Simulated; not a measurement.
# Al2O3 (R-3c):H_i (+1), local modes and isotope shifts

Aim: the vibrational modes that H_i brings to Al2O3 (R-3c) at charge +1. Model: a cell of 120 host atoms with 1 H put in, relaxed beforehand.

Main program and level: unnamed code; plane-wave PAW DFT, PBE; finite-displacement force constants among the atoms nearest to a defect, the others at rest.

**1. The structure**

The cell holds 121 atoms: 48 Al, 72 O and 1 H. Cell: a = 9.617 Å, b = 9.617 Å, c = 13.125 Å, α = 90.0°, β = 90.0°, γ = 120.0°. It derives from Al2O3 (space group R-3c). Nearest the centre at fractional (0.422, 0.312, 0.618): O27 at 1.05 Å, H121 at 1.46 Å, Al12 at 1.57 Å, Al91 at 1.76 Å, O30 at 1.83 Å, O82 at 1.86 Å, O107 at 2.28 Å, Al9 at 2.31 Å. The cell carries charge +1.

The cell's shortest repeat is 9.6 Å.

**2. Vibrational modes, charge +1**

Forces under small displacements give the force constants. A mode that lives on the defect needs only the atoms around it, at up to six displacements each.

The 6 atoms nearest to the defect's light atom are displaced in turn, the others stay at rest.

Contents of phon.qp1/input.yaml:

```yaml
crystal:
  lattice:
    - [9.61712014, 0.0, 0.0]
    - [-4.80856007, 8.32867035, 0.0]
    - [0.0, 0.0, 13.12487177]
  atoms:
    - { symbol: Al, position: [0.00127851638, 0.00122372973, 0.64831038886] }
    - { symbol: Al, position: [0.16612351191, 0.33206243513, 0.31272261094] }
[... 2 atom lines left out ...]
    - { symbol: Al, position: [0.15726884575, 0.33431591708, 0.5152679637] }
[... 2 atom lines left out ...]
    - { symbol: Al, position: [0.16799550558, 0.33377378876, 0.81540906645] }
    - { symbol: Al, position: [0.32567624554, 0.14846951858, 0.47667930107] }
[... 2 atom lines left out ...]
    - { symbol: Al, position: [0.33756085987, 0.16204394375, 0.68958688957] }
[... 2 atom lines left out ...]
    - { symbol: O, position: [0.34793028576, -0.00258115469, 0.75144577786] }
[... 1 atom line left out ...]
    - { symbol: O, position: [0.18302451869, 0.01612573398, 0.58295392661] }
[... 1 atom line left out ...]
    - { symbol: O, position: [0.15884367288, 0.15750315972, 0.74700944808] }
    - { symbol: O, position: [0.31852496149, 0.48582046341, 0.41668769526] }
[... 2 atom lines left out ...]
    - { symbol: O, position: [0.16628970679, 0.17886917008, 0.41823396678] }
[... 3 atom lines left out ...]
    - { symbol: O, position: [0.34236082241, 0.3386748612, 0.57871938563] }
[... 1 atom line left out ...]
    - { symbol: O, position: [0.32019802208, 0.33244093533, 0.91782599452] }
    - { symbol: O, position: [0.48323628245, 0.16604840983, 0.58418184945] }
[... 11 atom lines left out ...]
    - { symbol: Al, position: [0.33312940831, 0.66737760205, 0.68676335722] }
[... 2 atom lines left out ...]
    - { symbol: O, position: [0.34951267616, 0.50210335595, 0.75183336717] }
[... 1 atom line left out ...]
    - { symbol: O, position: [0.17957379136, 0.51335388559, 0.58385990997] }
[... 2 atom lines left out ...]
    - { symbol: O, position: [0.31857292177, 0.97879037938, 0.4156982949] }
[... 9 atom lines left out ...]
    - { symbol: O, position: [0.4879849572, 0.66794338733, 0.5854651053] }
    - { symbol: Al, position: [0.50124066597, -0.00153088986, 0.64899094457] }
[... 3 atom lines left out ...]
    - { symbol: Al, position: [0.66651272545, 0.33296507329, 0.5208511147] }
[... 2 atom lines left out ...]
    - { symbol: Al, position: [0.66790985892, 0.33330757257, 0.81589279386] }
[... 4 atom lines left out ...]
    - { symbol: O, position: [0.50497892381, 0.33257449674, 0.42243017122] }
[... 5 atom lines left out ...]
    - { symbol: O, position: [0.65327086376, 0.15310479968, 0.75025484417] }
[... 2 atom lines left out ...]
    - { symbol: O, position: [0.50033836743, 0.34754864743, 0.75060982986] }
[... 4 atom lines left out ...]
    - { symbol: O, position: [0.83286740974, 0.31909606661, 0.5841530004] }
[... 2 atom lines left out ...]
    - { symbol: O, position: [0.98748715947, 0.16738373108, 0.58360004449] }
    - { symbol: Al, position: [0.50983141897, 0.51307957374, 0.65865584299] }
[... 2 atom lines left out ...]
    - { symbol: Al, position: [0.50063874689, 0.49984557936, 0.85771374009] }
[... 5 atom lines left out ...]
    - { symbol: Al, position: [0.4994740651, 0.50098854911, 0.34938256446] }
[... 1 atom line left out ...]
    - { symbol: Al, position: [0.83765933636, 0.66859972128, 0.68696493303] }
[... 2 atom lines left out ...]
    - { symbol: O, position: [0.84757663877, 0.50002748245, 0.75109268652] }
[... 1 atom line left out ...]
    - { symbol: O, position: [0.67817112141, 0.51324116108, 0.58543707283] }
[... 1 atom line left out ...]
    - { symbol: O, position: [0.65796106921, 0.65574828161, 0.75340251471] }
[... 3 atom lines left out ...]
    - { symbol: O, position: [0.66529302873, 0.67842507198, 0.41747312091] }
[... 7 atom lines left out ...]
    - { symbol: H, position: [0.41996964062, 0.38281599887, 0.51991340634] }
  host:
    repeats: [2, 2, 1]
    atoms:
      - { symbol: Al, position: [0.0, 0.0, 0.64787544] }
      - { symbol: Al, position: [0.33333333, 0.66666667, 0.3145421] }
      # ... 28 more atoms of the perfect host
total_charge: 1
basis:
  ecutwfc: 420
  xc_grid: 2
hamiltonian:
  xc: pbe
kpoints:
  mp_grid: { grid: [1, 1, 1] }
scf:
  occupations: { method: fermi_dirac, width: 0.01 }
  max_iter: 80
output: {}
checkpoint:
  read: "../qp1.relax_smeared.run"
  write: "../phon.qp1.run"
  compress: false
  write_wavefunctions: false
  write_every: 100000
phonons:
  supercell: [1, 1, 1]
  displaced_sites: [8, 19, 26, 72, 90, 120]
```

Launch:

```console
$ dft run input.yaml --threads 4 --pin off --max-ram 7536MiB --backend cpu --events-out ev --progress --plain --runs-dir out
```

Numbers of over 12 decimals in the logs are rounded to 6 here.

The log of the run:

```text
[... repeated set-up lines and file paths are left out, and long positions are rounded to six places ...]
Engine: dft, x86_64-unknown-linux-gnu
Pseudopotentials: kind: paw
Pseudopotential: Al, paw, valence charge 3, recommended cutoff 420 eV (normal), Al.paw
Pseudopotential: O, paw, valence charge 6, recommended cutoff 420 eV (normal), O.paw
Pseudopotential: H, paw, valence charge 1, recommended cutoff 420 eV (normal), H.paw
Functional definition: PBE
  parameter kappa = 0.804
  parameter beta = 0.066725
  exchange = pbe_x(kappa = kappa, mu = beta*pi^2/3)
  correlation = pbe_c(beta = beta)
Crystal: 121 atoms, lattice volume = 1051.274 Å³
Basis set: ecut = 420 eV, 20497 PW (Γ), exchange–correlation on 144×144×180 points (8 copies of the dense FFT grid, shifted against one another)
Bands: 409, of which v1, the nominal top of the filled ones, is band 288 counted from 1 (287 counted from 0)
Symmetry: 1 space group operations
k-points: 1
Non-local potential: Al, projectors of the file, l = 0: 2, l = 1: 2, l = 2: 1
Non-local potential: O, projectors of the file, l = 0: 2, l = 1: 2, l = 2: 1
Non-local potential: H, projectors of the file, l = 0: 2, l = 1: 1
PAW form: soft (Blöchl's): semilocal exchange-correlation on the pseudo side does not see the compensation charge
PAW one-centre angular grid: Al, 110 points (default); XC on 64 Gauss nodes
PAW one-centre angular grid: O, 110 points (default); XC on 64 Gauss nodes
PAW one-centre angular grid: H, 110 points (default); XC on 64 Gauss nodes
Initial density: read from a saved state, or passed on in memory by an earlier SCF of this step, an earlier step, the calling program or the single point that the run made first
Initial wavefunctions: those read from a saved state, or passed on in memory by an earlier step or the calling program
Functional: x = pbe(κ = 0.804, μ = 0.219515), c = pbe(β = 0.066725)
iter 1 solved again at ethr=2.86e-12 eV; its pass at ethr=3.10e-3 eV (dr2=1.65e-8 eV) is discarded
SCF iter   1: F=—  HF=-66859.473116 eV  |F-HF|=—  |Δ(HF+E_count)|=         —  Δρ=1.61e-6  dr2=1.65e-8  ethr=2.86e-12  ⟨swp⟩=2.0  Hψ=1138  notcnv=0
preconditioner: auto → Resta (q_TF=auto, 2.468 Å⁻¹)  ε∞=3.5  [insulator: Δε(μ)=5.801 eV  Ē_g=17.244 eV  σ=0.010 eV  W_gap=1.00  n_scr=286 (ndim 8)  ℏωp=27.5 eV  f_vac=0.000  D(μ)=0.00/eV (n_scr^D=0)  ε∞_Penn≈3.5]
SCF iter   2: F=—  HF=-66859.473116 eV  |F-HF|=—  |Δ(HF+E_count)|=  6.11e-10  Δρ=7.48e-7  dr2=3.75e-9  ethr=2.86e-12  ⟨swp⟩=2.0  Hψ=697  notcnv=0
SCF iter   3: F=—  HF=-66859.473116 eV  |F-HF|=—  |Δ(HF+E_count)|=   1.40e-9  Δρ=3.36e-7  dr2=9.06e-10  ethr=1.00e-12  ⟨swp⟩=2.0  Hψ=494  notcnv=0
SCF iter   4: F=-66859.473116 eV  HF=-66859.473116 eV  |F-HF|=0.00e0  |Δ(HF+E_count)|=  4.51e-10  Δρ=5.85e-8  dr2=3.13e-11  ethr=1.00e-12  ⟨swp⟩=3.0  Hψ=1326  notcnv=0
SCF 1 converged in 4 iterations: F = -66859.473116 eV  dr2 = 3.13e-11
[...]
SCF 2 converged in 8 iterations: F = -66859.473063 eV  dr2 = 2.97e-12
[...]
SCF 3 converged in 8 iterations: F = -66859.473062 eV  dr2 = 2.49e-12
[...]
SCF 4 converged in 8 iterations: F = -66859.473064 eV  dr2 = 2.59e-12
[...]
SCF 5 converged in 8 iterations: F = -66859.473059 eV  dr2 = 2.22e-12
[...]
SCF 6 converged in 8 iterations: F = -66859.473061 eV  dr2 = 3.11e-12
[...]
SCF 7 converged in 8 iterations: F = -66859.473073 eV  dr2 = 2.52e-12
[...]
SCF 8 converged in 8 iterations: F = -66859.473055 eV  dr2 = 4.28e-12
[...]
SCF 9 converged in 8 iterations: F = -66859.473059 eV  dr2 = 1.91e-12
[...]
SCF 10 converged in 8 iterations: F = -66859.473029 eV  dr2 = 5.84e-12
[...]
SCF 11 converged in 8 iterations: F = -66859.473039 eV  dr2 = 2.43e-12
[...]
SCF 12 converged in 8 iterations: F = -66859.473065 eV  dr2 = 5.15e-12
[...]
SCF 13 converged in 8 iterations: F = -66859.473063 eV  dr2 = 1.32e-12
[...]
SCF 14 converged in 8 iterations: F = -66859.473059 eV  dr2 = 5.56e-12
[...]
SCF 33 converged in 8 iterations: F = -66859.473051 eV  dr2 = 1.46e-12
[...]
SCF 34 converged in 8 iterations: F = -66859.473063 eV  dr2 = 3.67e-12
[...]
SCF 35 converged in 8 iterations: F = -66859.473048 eV  dr2 = 1.15e-12
[...]
SCF 36 converged in 8 iterations: F = -66859.473039 eV  dr2 = 3.98e-12
[...]
SCF 37 converged in 8 iterations: F = -66859.473047 eV  dr2 = 1.34e-12
SCF converged after 4 iterations
Free energy (F): -66859.473116 eV
Harris-Foulkes:  -66859.473116 eV  (|F-HF|=0.00e0)
Internal energy: -66859.473116 eV  (E = F + TS)
E sigma→0 (E₀):  -66859.473116 eV
Fermi energy:    10.285866 eV
--- Per-component energies (eV) ---
  E_band       = 633.167913
  E_kinetic    = 14144.673446
  E_local      = -24114.535066  (includes V_loc(G=0)·N_el)
  E_nonlocal   = 3880.504329
  E_hartree    = 8929.278255
  E_xc         = -7347.717778
  E_vxc        = -8344.959017  (∫ρ·V_xc dr)
  E_paw        = -33852.025739  (= ΣΔE_a)
  E_vpaw       = -2791.253016  (= ΣTr[D̂ρ^β])
  E_aug_tail   = 0.180623  (compensation charges beyond the density's cutoff)
  E_ewald      = -28499.831185
  E_smearing   = -0.000000  (= −TS)
  E_closure    = -0.000000  (closes the sum)
  E_deformation_potential = 18.189510  (in the stress; not in F)
  Σ components = -66859.473116   (vs F -66859.473116, Δ=0.00e0)
--- Forces (eV/Å), atoms counted from 1 ---
  atom   1  Al    -0.00017672     0.00035334    -0.00587492
  atom   2  Al     0.00039674    -0.00071016     0.00648364
  [... 6 atoms left out ...]
  atom   9  Al    -0.00098692    -0.00206658     0.00039254
  [... 2 atoms left out ...]
  atom  12  Al    -0.00092910    -0.00000385    -0.00620830
  [... 4 atoms left out ...]
  atom  17  O     -0.00097937     0.00006323     0.00211625
  [... 9 atoms left out ...]
  atom  27  O      0.00758183     0.00277205    -0.00283891
  [... 2 atoms left out ...]
  atom  30  O      0.00029732    -0.00238309     0.00320150
  [... 34 atoms left out ...]
  atom  65  Al     0.00183566     0.00104493     0.00012966
  [... 16 atoms left out ...]
  atom  82  O      0.00175808     0.00024771     0.00490367
  [... 8 atoms left out ...]
  atom  91  Al     0.00002862     0.00296172    -0.00144885
  [... 15 atoms left out ...]
  atom 107  O     -0.00027960     0.00062142     0.00123947
  [... 13 atoms left out ...]
  atom 121  H     -0.00341921    -0.00329500     0.00442350
  max |Σ_I F_I| component: 1.49e-5 eV/Å
--- Band table (eV) ---
  k-point 0: bands = ["-12.4719", "-11.5210", "-11.1625", "-11.0736", [... 401 left out ...] "20.3315", "20.3429", "20.3914", "20.4105"]
--- Phonons: 36 displaced members + reference (amplitude 0.0025 Å, Σ member SCF iterations 288) ---
  symmetry images taken by strict's conditions (phonons.symmetry_images: auto; settled by no image being taken that strict refuses)
  force constants formed among 6 of 121 sites (Al 8, O 19, O 26, O 72, Al 90, H 120); the other 115 at rest. The modes move the named sites alone.
  the frequencies, the zero-point energy and the sums are of the block with the acoustic sum rule laid on its rows. Row sums over every site: 4.2e-4 eV/Å² at the most
  transpose residual: 2.7e-4 eV/Å²
  largest component of a force at the reference: 7.6e-3 eV/Å on a named site, 6.5e-3 eV/Å on a site at rest
  frequencies among the named sites at Γ of the cell (cm⁻¹): 336.82 366.24 378.42 383.40 418.96 435.98 444.79 454.51 459.53 472.15 510.40 533.23 574.70 602.94 625.21 916.18 1261.98 3015.54
  unstable modes among the named sites: 0
  frequencies as built, with no sum rule (cm⁻¹): 336.82 366.23 378.42 383.40 418.96 435.98 444.79 454.51 459.53 472.15 510.39 533.23 574.70 602.94 625.21 916.17 1261.96 3015.54
  zero-point energy: 0.755744 eV/cell   skipped modes (ω ≤ 0): 0
  not written: the harmonic force-constant file, the file of eigenvectors (these modes' are written with the force constants), the density of states and the dispersion, which are of every site
```

It took 5 min on 4 threads of Intel Xeon Platinum 8259CL at 2.50GHz (Skylake/Cascade Lake), shared host; peak memory 1.7 GiB.

Reading the cycles: dr2 is the Hartree energy of the density residual (eV), the measure of convergence; HF is the Harris–Foulkes estimate of the energy, which meets the free energy F at convergence.

Frequencies (cm⁻¹): 337, 366, 378, 383, 419, 436, 445, 455, 460, 472, 510, 533, 575, 603, 625, 916, 1262, 3016.

The highest modes, neighbours within 0.3 cm⁻¹ together, with the atoms that hold the largest share of the mass-weighted motion:

```csv
mode (cm⁻¹),modes,mostly on,share
3016,1,H121,0.94
1262,1,H121,0.96
916,1,H121,0.84
625,1,2 O atoms,0.89
603,1,3 O atoms,0.93
575,1,3 O atoms,0.52
533,1,O20,0.88
510,1,O73,0.74
472,1,3 O atoms,0.85
460,1,2 O atoms,0.58
455,1,Al91,0.83
445,1,Al91,0.70
```

Displacements in the mode at 3016 cm⁻¹, the longest set to 1:

```csv
atom,x,y,z
H121,0.51,0.41,-0.76
O27,-0.03,-0.02,0.05
```

The same force constants with one atom's mass changed (harmonic; one of equivalent atoms and modes; a selection: the three modes with most weight on each atom were tried, and rows pass where the shift fits the atom's share). 0.113 u is the muon, whose zero-point motion makes the harmonic value poor.

```csv
atom,mass (u),new mass (u),mode (cm⁻¹),with the new mass (cm⁻¹),old over new
H121,1.008,0.113,3016,8755,0.344
H121,1.008,0.113,1262,3708,0.340
H121,1.008,2.014,3016,2196,1.373
H121,1.008,2.014,1262,911,1.385
H121,1.008,2.014,916,712,1.287
H121,1.008,3.016,3016,1846,1.633
H121,1.008,3.016,1262,765,1.650
O73,15.999,17.999,625,614,1.019
O73,15.999,17.999,510,489,1.044
O27,15.999,17.999,472,459,1.028
O27,15.999,17.999,337,326,1.032
O73,15.999,17.999,337,329,1.024
```

**3. Summary of results**

* atoms displaced: 6
* highest modes: 3016, 1262, 916, 625 cm⁻¹
* highest mode lies on: H121, share 0.94

What this shows: The highest mode among the displaced atoms lies at 3016 cm⁻¹, with a share of 0.94 on H121. More than 3 % above the host's highest zone-centre mode (862 cm⁻¹, from a linear-response run of the host's unit cell, which may be at another functional or a lower cutoff, so it is good to some per cent) lie 3016 cm⁻¹ (H121), 1262 cm⁻¹ (H121), 916 cm⁻¹ (H121). A mode above the host's spectrum can't spread into the crystal, and holding atoms can only lower the highest mode, so that one is local unless the host has higher modes off the zone centre. In the relaxed cell the nearest neighbours of H121 are O27 at 1.01 Å, O73 at 1.71 Å and Al9 at 2.04 Å. Deuterium moves the 3016 cm⁻¹ mode to 2196 cm⁻¹, a ratio of 1.373 against √2 = 1.414 for a hydrogen on a fixed wall. These values are harmonic: anharmonicity lowers a free stretch of hydrogen by some per cent, and for hydrogen in a short hydrogen bond or a bridge it is much larger. Limits: harmonic modes at zero temperature, the far atoms held, one cell of 121 atoms sampled at the zone centre, and PBE's own bond lengths, which move frequencies by a few per cent.

[Logs are printed without paths, hosts, clocks, repeated set-up lines and the standing remarks that a program may print on its own settings, such as how far it seeks lower states.]

[Hosts, paths, dates, database ids (printed as entryN), source tags and the programs' standing remarks are cut or masked in the printed files.]

[For some hosts the program warned that the k-mesh of the response run may be too coarse for force constants and the static dielectric constant; such warnings are not shown here.]
